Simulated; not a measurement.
## CdS (F-43m): P_S, q = −1

One charge state (−1) of a substitutional impurity in CdS (F-43m), run in a cell of 54 host atoms with 1 S taken out and 1 P put in.

Program: an electronic-structure code. Level of theory: plane-wave PAW DFT, r2SCAN; relaxation and single points of a defect supercell at fixed charge in a uniform background. Results are calculated unless marked as measured.

## (1) Set-up

The cell holds 54 atoms: 27 Cd, 26 S and 1 P. Its edges and angles: a = 12.471 Å, b = 12.471 Å, c = 12.471 Å, α = 60.0°, β = 60.0°, γ = 60.0°. It derives from CdS (space group F-43m). Nearest the centre at fractional (0.250, 0.583, 0.583): P10 at 0.00 Å, Cd17 at 2.55 Å, Cd29 at 2.55 Å, Cd33 at 2.55 Å, Cd35 at 2.55 Å, S26 at 4.16 Å, S12 at 4.16 Å, S8 at 4.16 Å. The cell carries charge −1.

Structure file:

```xyz
54
Lattice="0.0000 8.8180 8.8180 8.8180 0.0000 8.8180 8.8180 8.8180 0.0000" Properties=species:S:1:pos:R:3 pbc="T T T"
Cd    0.0000    0.0000    0.0000
S     4.4090    4.4090    4.4090
Cd    2.9393    2.9393    0.0000
S     7.3484    7.3484    4.4090
Cd    5.8787    5.8787    0.0000
S    10.2877   10.2877    4.4090
Cd    2.9393    0.0000    2.9393
S     7.3484    4.4090    7.3484
Cd    5.8787    2.9393    2.9393
P    10.2877    7.3484    7.3484
Cd    8.8180    5.8787    2.9393
S    13.2270   10.2877    7.3484
Cd    5.8787    0.0000    5.8787
S    10.2877    4.4090   10.2877
Cd    8.8180    2.9393    5.8787
S    13.2270    7.3484   10.2877
Cd   11.7574    5.8787    5.8787
S    16.1664   10.2877   10.2877
Cd    0.0000    2.9393    2.9393
S     4.4090    7.3484    7.3484
Cd    2.9393    5.8787    2.9393
S     7.3484   10.2877    7.3484
Cd    5.8787    8.8180    2.9393
S    10.2877   13.2270    7.3484
Cd    2.9393    2.9393    5.8787
S     7.3484    7.3484   10.2877
Cd    5.8787    5.8787    5.8787
S    10.2877   10.2877   10.2877
Cd    8.8180    8.8180    5.8787
S    13.2270   13.2270   10.2877
Cd    5.8787    2.9393    8.8180
S    10.2877    7.3484   13.2270
Cd    8.8180    5.8787    8.8180
S    13.2270   10.2877   13.2270
Cd   11.7574    8.8180    8.8180
S    16.1664   13.2270   13.2270
Cd    0.0000    5.8787    5.8787
S     4.4090   10.2877   10.2877
Cd    2.9393    8.8180    5.8787
S     7.3484   13.2270   10.2877
Cd    5.8787   11.7574    5.8787
S    10.2877   16.1664   10.2877
Cd    2.9393    5.8787    8.8180
S     7.3484   10.2877   13.2270
Cd    5.8787    8.8180    8.8180
S    10.2877   13.2270   13.2270
Cd    8.8180   11.7574    8.8180
S    13.2270   16.1664   13.2270
Cd    5.8787    5.8787   11.7574
S    10.2877   10.2877   16.1664
Cd    8.8180    8.8180   11.7574
S    13.2270   13.2270   16.1664
Cd   11.7574   11.7574   11.7574
S    16.1664   16.1664   16.1664
```

The host's dielectric constants go in as inputs: 6.49 for the electrons alone, 10.34 with the ions, computed on the host (DFPT, PBEsol, on the r2SCAN cell), and a cell off the functional's own equilibrium shifts the ionic part.

The cell's shortest repeat is 12.5 Å.

## (2) Relaxation, r2SCAN

Each atom starts 0.05 Å or so off its site in a random direction: a symmetric start keeps its symmetry, and would miss off-centre moves and Jahn–Teller distortions. Forces are taken at one point at (¼, ¼, ¼). The cell holds 1 electron more than the neutral one, with a uniform background that keeps it neutral on the whole.

Contents of qm1.relax/input.yaml:

```yaml
crystal:
  lattice:
    - [0.0, 2.93934313, 2.93934313]
    - [2.93934313, 0.0, 2.93934313]
    - [2.93934313, 2.93934313, 0.0]
  atoms:
    - { symbol: Cd, position: [0.0, 0.0, 0.0] }
    - { symbol: S, position: [0.75, 0.75, 0.75] }
  supercell: [3, 3, 3]
  defects: [{ substitution: { at: 9, symbol: P } }]
total_charge: -1
basis:
  ecutwfc: 500
  xc_grid: 2
hamiltonian:
  xc: r2scan
  pseudopotentials: { kind: paw, paw: { folder: soft_1 } }
kpoints:
  mp_grid: { grid: [1, 1, 1], shift: [0.25, 0.25, 0.25] }
scf:
  occupations: { method: fixed }
  max_iter: 100
output:
  forces: true
  charged_corrections: { epsilon: 6.49, static_epsilon: 10.34 }
relax:
  f_tol: 0.02
  max_steps: 80
  random_displacement: { amplitude: 0.05, seed: 1785 }
checkpoint:
  write: "../qm1.relax.run"
  compress: false
  write_wavefunctions: true
  write_every: 100000
```

Run with:

```sh
$ dft run input.yaml --threads 4 --pin off --max-ram 15073MiB --backend cpu --events-out ev --progress --plain --runs-dir out
```

Numbers of over 12 decimals in the logs are rounded to 6 here.

The log of the run:

```text
[... repeated set-up lines and file paths are left out, and long positions are rounded to six places ...]
Engine: dft, aarch64-unknown-linux-gnu
Pseudopotentials: kind: paw
Pseudopotential: Cd, paw, valence charge 20, recommended cutoff 500 eV (meta_gga), soft_1/Cd.paw
Pseudopotential: S, paw, valence charge 6, recommended cutoff 500 eV (meta_gga), soft_1/S.paw
Pseudopotential: P, paw, valence charge 5, recommended cutoff 500 eV (meta_gga), soft_1/P.paw
Functional definition: r2SCAN
  parameter k0 = 0.174
  parameter k1 = 0.065
  parameter a1 = 4.9479
  exchange = r2scan_x(k0 = k0, k1 = k1, a1 = a1)
  correlation = r2scan_c
Crystal: 54 atoms, lattice volume = 1371.338 Å³
Basis set: ecut = 500 eV, 34717 PW (Γ), exchange–correlation on 192×192×192 points (8 copies of the dense FFT grid, shifted against one another)
Bands: 422, of which v1, the nominal top of the filled ones, is band 351 counted from 1 (350 counted from 0)
Symmetry: 1 space group operations
k-points: 1
Non-local potential: Cd, projectors of the file, l = 0: 3, l = 1: 2, l = 2: 2, l = 3: 1
Non-local potential: S, projectors of the file, l = 0: 2, l = 1: 2, l = 2: 1
Non-local potential: P, projectors of the file, l = 0: 2, l = 1: 2, l = 2: 1
PAW form: soft (Blöchl's): semilocal exchange-correlation on the pseudo side does not see the compensation charge
PAW frozen core: Cd, regenerated for the run's functional (the file was generated under x = pbe(κ = 0.804, μ = 0.219515), c = pbe(β = 0.066725))
PAW frozen core: S, regenerated for the run's functional (the file was generated under x = pbe(κ = 0.804, μ = 0.219515), c = pbe(β = 0.066725))
PAW frozen core: P, regenerated for the run's functional (the file was generated under x = pbe(κ = 0.804, μ = 0.219515), c = pbe(β = 0.066725))
PAW one-centre angular grid: Cd, 590 points (default); XC on 160 Gauss nodes
PAW one-centre angular grid: S, 302 points (default); XC on 160 Gauss nodes
PAW one-centre angular grid: P, 302 points (default); XC on 160 Gauss nodes
Initial density: superposition of atomic densities (chi_scale 0.1, normalization cell, long waves kept (reshape's long-wave potential 0.12 eV rms))
Initial wavefunctions: pseudopotential atomic-orbital guess
Functional: x = r2scan, c = r2scan; τ floored in thin density (d = 2e-4 eV/Å³)
iter 1 solved again at ethr=2.19e-3 eV; its pass at ethr=3.10e-3 eV (dr2=1.54e1 eV) is discarded
SCF iter   1: F=—  HF=-247585.453601 eV  |F-HF|=—  |Δ(HF+E_count)|=         —  Δρ=2.95e-2  dr2=1.54e1  dr2_τ=5.89e-1  ethr=2.19e-3  ⟨swp⟩=1.0  Hψ=1684  notcnv=0  defer=62
preconditioner: auto → Resta (q_TF=auto, 2.440 Å⁻¹)  ε∞=4.3  [insulator: Δε(μ)=2.089 eV  Ē_g=12.159 eV  n_scr=330 (ndim 8)  ℏωp=22.1 eV  f_vac=0.076  ε∞_Penn≈4.3]
SCF iter   2: F=—  HF=-247584.336592 eV  |F-HF|=—  |Δ(HF+E_count)|=    1.12e0  Δρ=1.62e-2  dr2=4.15e0  dr2_τ=2.00e-1  ethr=2.19e-3  ⟨swp⟩=2.0  Hψ=586  notcnv=0  defer=65
SCF iter   3: F=—  HF=-247584.601164 eV  |F-HF|=—  |Δ(HF+E_count)|=   2.65e-1  Δρ=4.27e-3  dr2=2.45e-1  dr2_τ=6.55e-3  ethr=5.92e-4  ⟨swp⟩=2.0  Hψ=687  notcnv=0  defer=69
SCF iter   4: F=—  HF=-247584.622025 eV  |F-HF|=—  |Δ(HF+E_count)|=   2.09e-2  Δρ=1.40e-3  dr2=2.71e-2  dr2_τ=1.86e-3  ethr=3.48e-5  ⟨swp⟩=3.0  Hψ=712  notcnv=0  defer=69
SCF iter   5: F=—  HF=-247584.622823 eV  |F-HF|=—  |Δ(HF+E_count)|=   7.98e-4  Δρ=3.79e-4  dr2=2.49e-3  dr2_τ=1.05e-4  ethr=3.86e-6  ⟨swp⟩=2.0  Hψ=672  notcnv=0  defer=69
SCF iter   6: F=—  HF=-247584.623646 eV  |F-HF|=—  |Δ(HF+E_count)|=   8.23e-4  Δρ=8.49e-5  dr2=1.34e-4  dr2_τ=7.94e-6  ethr=3.55e-7  ⟨swp⟩=2.0  Hψ=580  notcnv=0  defer=69
SCF iter   7: F=—  HF=-247584.623700 eV  |F-HF|=—  |Δ(HF+E_count)|=   5.46e-5  Δρ=2.77e-5  dr2=1.21e-5  dr2_τ=1.14e-6  ethr=1.91e-8  ⟨swp⟩=3.0  Hψ=688  notcnv=0  defer=69
SCF iter   8: F=-247584.623703 eV  HF=-247584.623703 eV  |F-HF|=3.26e-7  |Δ(HF+E_count)|=   2.96e-6  Δρ=1.05e-5  dr2=1.36e-6  dr2_τ=7.19e-8  ethr=1.42e-9  ⟨swp⟩=5.0  Hψ=1344  notcnv=0
SCF 1 converged in 8 iterations: F = -247584.623703 eV  dr2 = 1.36e-6
  greatest PAW one-centre occupation: 1.002 electrons in one spin orbital (limit 2), on the Cd atom at site 32 (counted from 0), in its partial waves of l = 0
relax step   1: F+E_penalty+E_count = -247584.62370310 eV  Δ(F+E_penalty+E_count) = +0.000e0 eV  max|allowed force component| = 9.400e-1 eV/Å  Δτ_max = 0.0000 Å  (8 SCF iters, dr2 threshold 1.00e-5 eV, accepted)
[... the SCF cycles and remarks between the steps are left out from here to the last step ...]
relax step   2: F+E_penalty+E_count = -247585.22831693 eV  Δ(F+E_penalty+E_count) = -6.046e-1 eV  max|allowed force component| = 4.893e-1 eV/Å  Δτ_max = 0.1706 Å  (6 SCF iters, dr2 threshold 5.52e-5 eV, accepted)
relax step   3: F+E_penalty+E_count = -247585.29737977 eV  Δ(F+E_penalty+E_count) = -6.906e-2 eV  max|allowed force component| = 1.894e-2 eV/Å  Δτ_max = 0.0463 Å  (6 SCF iters, dr2 threshold 1.50e-5 eV, accepted)
iter 1 solved again at ethr=4.99e-10 eV; its pass at ethr=3.10e-3 eV (dr2=3.50e-6 eV) is discarded
SCF iter   1: F=—  HF=-247585.297382 eV  |F-HF|=—  |Δ(HF+E_count)|=         —  Δρ=1.63e-5  dr2=3.48e-6  dr2_τ=1.83e-7  ethr=4.99e-10  ⟨swp⟩=1.0  Hψ=1099  notcnv=0  defer=69
SCF iter   2: F=—  HF=-247585.297381 eV  |F-HF|=—  |Δ(HF+E_count)|=   5.93e-7  Δρ=5.61e-6  dr2=7.70e-7  dr2_τ=3.21e-8  ethr=4.96e-10  ⟨swp⟩=2.0  Hψ=645  notcnv=0  defer=69
SCF iter   3: F=—  HF=-247585.297381 eV  |F-HF|=—  |Δ(HF+E_count)|=   2.25e-7  Δρ=3.01e-6  dr2=2.46e-7  dr2_τ=3.31e-9  ethr=1.10e-10  ⟨swp⟩=2.0  Hψ=434  notcnv=0  defer=69
SCF iter   4: F=-247585.297381 eV  HF=-247585.297381 eV  |F-HF|=3.49e-10  |Δ(HF+E_count)|=   1.16e-7  Δρ=5.57e-7  dr2=4.90e-9  dr2_τ=3.72e-10  ethr=1.42e-11  ⟨swp⟩=4.0  Hψ=1341  notcnv=0
SCF 4 converged in 4 iterations: F = -247585.297381 eV  dr2 = 4.90e-9
relax step   4: F+E_penalty+E_count = -247585.29738134 eV  Δ(F+E_penalty+E_count) = -1.573e-6 eV  max|allowed force component| = 1.887e-2 eV/Å  Δτ_max = 0.0000 Å  (4 SCF iters, accepted)
NSCF: frozen V_eff on 1 k-points
the band table was solved once a step of the walk had ended and its energy, with any forces and stress, was formed, with the checks that follow a solve (1734 applications of the Hamiltonian). They found nothing against the state; [...]
iter 1 solved again at ethr=1.00e-12 eV; its pass at ethr=3.10e-3 eV (dr2=5.54e-9 eV) is discarded
SCF iter   1: F=—  HF=-247585.297381 eV  |F-HF|=—  |Δ(HF+E_count)|=         —  Δρ=5.57e-7  dr2=4.90e-9  dr2_τ=3.72e-10  ethr=1.00e-12  ⟨swp⟩=2.0  Hψ=1524  notcnv=0
SCF iter   2: F=-247585.297381 eV  HF=-247585.297381 eV  |F-HF|=2.04e-10  |Δ(HF+E_count)|=    0.00e0  Δρ=3.07e-7  dr2=1.96e-9  dr2_τ=5.23e-11  ethr=1.00e-12  ⟨swp⟩=2.0  Hψ=777  notcnv=0
SCF 5 converged in 2 iterations: F = -247585.297381 eV  dr2 = 1.96e-9
NSCF: frozen V_eff on 1 k-points
the band table was solved once a step of the walk had ended and its energy, with any forces and stress, was formed, with the checks that follow a solve (1185 applications of the Hamiltonian). They found nothing against the state; [...]
SCF converged after 2 iterations
Free energy (F): -247585.297381 eV
Harris-Foulkes:  -247585.297381 eV  (|F-HF|=2.04e-10)
Internal energy: -247585.297381 eV  (E = F + TS)
E sigma→0 (E₀):  -247585.297381 eV
Fermi energy:    6.768225 eV
--- Per-component energies (eV) ---
  E_band       = -14581.186333
  E_kinetic    = 14716.906797
  E_local      = -110057.577050  (includes V_loc(G=0)·N_el)
  E_nonlocal   = 4205.370793
  E_hartree    = 50097.058537
  E_xc         = -6270.350567
  E_vxc        = -8239.945479  (∫ρ·V_xc dr)
  E_paw        = -127899.885365  (= ΣΔE_a)
  E_vpaw       = -15914.590271  (= ΣTr[D̂ρ^β])
  E_aug_tail   = 0.000392  (compensation charges beyond the density's cutoff)
  E_vtau       = 514.532442  (kinetic-family band-sum trace: ∫τ·v_τ [+ j·A + Jᵃ·Aᵃ] dr)
  E_ewald      = -72358.627494
  E_core_change = -18.193425  (= ΣΔE_core)
  E_smearing   = -0.000000  (= −TS)
  E_closure    = 0.000000  (closes the sum)
  E_deformation_potential = -12.492000  (in the stress; not in F)
  Σ components = -247585.297381   (vs F -247585.297381, Δ=0.00e0)
--- Forces (eV/Å), atoms counted from 1 ---
  atom   1  Cd    -0.00254698     0.01759958     0.00937927
  atom   2  S     -0.00823253    -0.00703556    -0.00344808
  [... 7 atoms left out ...]
  atom  10  P      0.00618379    -0.00837704    -0.00241151
  [... 1 atom left out ...]
  atom  12  S     -0.00533327     0.00469271    -0.01267453
  [... 3 atoms left out ...]
  atom  16  S      0.00808008    -0.00193702     0.01097667
  atom  17  Cd    -0.00746619     0.01095106    -0.00067180
  [... 11 atoms left out ...]
  atom  29  Cd     0.00522163     0.00701760     0.00916757
  [... 3 atoms left out ...]
  atom  33  Cd     0.00071278     0.00666523    -0.00240859
  [... 1 atom left out ...]
  atom  35  Cd    -0.00566608     0.00565515    -0.00473517
  [... 10 atoms left out ...]
  atom  46  S     -0.00164887    -0.00068655    -0.00306089
  [... 1 atom left out ...]
  atom  48  S     -0.00568669    -0.01879438    -0.01288383
  [... 3 atoms left out ...]
  atom  52  S      0.00884510    -0.00475637    -0.00346391
  [... 2 atoms left out ...]
  max |Σ_I F_I| component: 3.17e-3 eV/Å
--- Charged-cell corrections in eV (Makov–Payne, q = -1.000 e, ε = 10.340) ---
  F (periodic)     = -247585.297381  (uncorrected; the corrections below are reported, never added to it)
  E_corr1          = +0.181020  (monopole, q²α_M/2εL)
  F Makov-Payne    = -247585.116362  (F + E_corr1; no measured alignment; for a localised charge, not one spread in a band: unchecked)
  no potential alignment in this run, which stands beside a crystal: run the host's input off dft write-host-input, and read the two finished runs by dft place-levels (neither reads a slab, a wire or a sheet, whose cell leaves a vacuum)
--- Band table (eV) ---
  k-point 0: bands = ["-97.8326", "-97.8319", "-97.8306", "-97.8302", [... 414 left out ...] "13.9094", "13.9826", "14.0890", "14.0908"]
--- Relaxed structure (4 steps of the walk, 4 accepted, 0 SCFs on fresh bases) ---
  F+E_penalty+E_count = -247585.29738134 eV   max|allowed force component| = 1.887e-2 eV/Å
  atoms:
    - { symbol: Cd, position: [-0.000967, 0.000229, -0.000502] }
    - { symbol: S, position: [0.249663, 0.250771, 0.250617] }
    [... 7 atoms left out ...]
    - { symbol: P, position: [0.249358, 0.582589, 0.583214] }
    [... 1 atom left out ...]
    - { symbol: S, position: [0.250193, 0.584351, 0.917179] }
    [... 3 atoms left out ...]
    - { symbol: S, position: [0.249564, 0.917377, 0.583722] }
    - { symbol: Cd, position: [0.007680, 0.664166, 0.663541] }
    [... 11 atoms left out ...]
    - { symbol: Cd, position: [0.330053, 0.341019, 0.663977] }
    [... 3 atoms left out ...]
    - { symbol: Cd, position: [0.329993, 0.663953, 0.341638] }
    [... 1 atom left out ...]
    - { symbol: Cd, position: [0.329331, 0.663668, 0.663249] }
    [... 10 atoms left out ...]
    - { symbol: S, position: [0.914423, 0.584336, 0.584128] }
    [... 1 atom left out ...]
    - { symbol: S, position: [0.914777, 0.583794, 0.918090] }
    [... 3 atoms left out ...]
    - { symbol: S, position: [0.914071, 0.918163, 0.583720] }
    [... 2 atoms left out ...]
```

Run time: 3 min. Hardware: 4 threads of Arm Neoverse V2, shared host; peak memory 4.5 GiB.

The steps of the relaxation:

```
step  energy less that of the first step (eV)  largest force component (eV/Å)
   1                                   0.0000                          0.9400
   2                                  -0.6046                          0.4893
   3                                  -0.6737                          0.0189
   4                                  -0.6737                          0.0189
```

The atoms that moved most (Å, from the sites as typed, ahead of the random displacement, the mean shift of all atoms taken out):

```
atom      dx      dy      dz  length
Cd35  -0.057  -0.061  -0.057   0.101
Cd17  -0.050   0.045   0.051   0.084
Cd33   0.048   0.049  -0.048   0.084
Cd29   0.043  -0.048   0.044   0.078
 S22  -0.012   0.022  -0.005   0.026
  S6  -0.004   0.022  -0.010   0.025
Cd27   0.024  -0.003   0.002   0.025
  S8  -0.006  -0.009   0.022   0.024
```

The largest force component ends at 0.0189 eV/Å, within the tolerance of 0.02 eV/Å. The energy fell by 0.67 eV, counted from the randomly displaced start.

Neighbours of P10 at the end:

```
atom  distance (Å)
Cd35         2.455
Cd29         2.460
Cd33         2.460
Cd17         2.461
  S4         4.159
  S8         4.160
 S46         4.160
 S48         4.174
  S6         4.176
 S22         4.176
 S26         4.177
 S28         4.177
 S16         4.179
 S14         4.180
 S12         4.181
 S52         4.183
```

(Part 1 of 2 ends here.)

[Logs are printed without paths, hosts, clocks, repeated set-up lines and the standing remarks that a program may print on its own settings, such as how far it seeks lower states.]

[Hosts, paths, dates, database ids (printed as entryN), source tags and the programs' standing remarks are cut or masked in the printed files.]

[A defect's name tells the site on which it was built; relaxed atoms can leave that site.]

[For some hosts the program warned that the k-mesh of the response run may be too coarse for force constants and the static dielectric constant; such warnings are not shown here.]
